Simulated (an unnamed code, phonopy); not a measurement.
## KCl (Sylvite): free energy at 300 K against volume, fitted and tested on a withheld row

System: KCl (Sylvite), 1 K and 1 Cl in the cell, space group Fm-3m. From the study “How KCl (Sylvite, Fm-3m) expands on warming”.

Method: DFT LDA, scalar-relativistic, plane waves, PAW (unnamed code).

Results; the value marked ? is withheld:

```csv
volume (Å³/atom),free energy at 300 K (meV/atom)
28.05,6.91
28.473,5.57
28.724,5.18
29.414,?
30.121,7.86
30.844,11.93
31.585,17.61
```

What free energy at 300 K should the row at volume = 29.414 Å³/atom hold? Fit a suitable law to the other rows.

**Law.** Energy against volume follows the Birch–Murnaghan form, which is a polynomial in the Eulerian strain: third order, a cubic in t = (V/29.414)^(−2/3) − 1. In symbols, E = c0 + c1 t + c2 t² + c3 t³, with free energy at 300 K in meV/atom.

**Fit.** Least squares on 6 rows gives c0 = 5.5563, c1 = -86.3729, c2 = 3892.75 and c3 = 3197.33.

```csv
volume (Å³/atom),t,computed,fit,computed − fit
28.05,0.032161,6.91,6.911,-0.001
28.473,0.021913,5.57,5.566,0.004
28.724,0.015951,5.18,5.182,-0.002
30.121,-0.01571,7.86,7.862,-0.002
30.844,-0.031152,11.93,11.928,0.002
31.585,-0.046365,17.61,17.611,-0.001
```

The slope vanishes at t = 0.01095, so the minimum lies at V = 29.414 × (1 + t)^(−3/2) = 28.94 Å³/atom. There B = V d²E/dV² = (4/9)(1 + t)² (d²E/dt²) / V = 20.1 GPa.

**Prediction.** At volume = 29.414 Å³/atom, t = 0, so the law predicts 5.556 meV/atom. The computed value is 5.56 meV/atom, within one unit of its last digit of the prediction. The row lies between fitted rows, so this is an interpolation. The miss is of the size of the rounding of the printed values.

Wall times in the study that this comes from, which may hold more runs than are used here (unnamed code, LDA, KCl, 2 atoms), all on 4 threads of Arm Neoverse V2, shared host:

| run | k-mesh | cutoff | q-mesh | runs | wall time |
| --- | --- | --- | --- | --- | --- |
| SCF | 6×6×6 | 420 eV | – | 1 | 0.77 s |
| cell relaxation | 6×6×6 | 420 eV | – | 2 | 0.5 to 1.2 s each |
| cell relaxation | 8×8×8 | 420 eV | – | 1 | 1 s |
| cell relaxation | 8×8×8 | 550 eV | – | 1 | 1 s |
| DFPT phonons and thermal expansion | 8×8×8 | 550 eV | 4×4×4 | 1 | 13 min |
| DFPT phonons and thermal expansion | 12×12×12 | 487.2 eV | 4×4×4 | 1 | 31 min |
| DFPT phonons and thermal expansion | 8×8×8 | 487.2 eV | 4×4×4 | 1 | 10 min |

[Logs are printed without paths, hosts, clocks, repeated set-up lines and the standing remarks that a program may print on its own settings, such as how far it seeks lower states.]

[Hosts, paths, dates, database ids (printed as entryN), source tags and the programs' standing remarks are cut or masked in the printed files.]

[A step with changed settings may run another functional than the one named; its input shows which.]
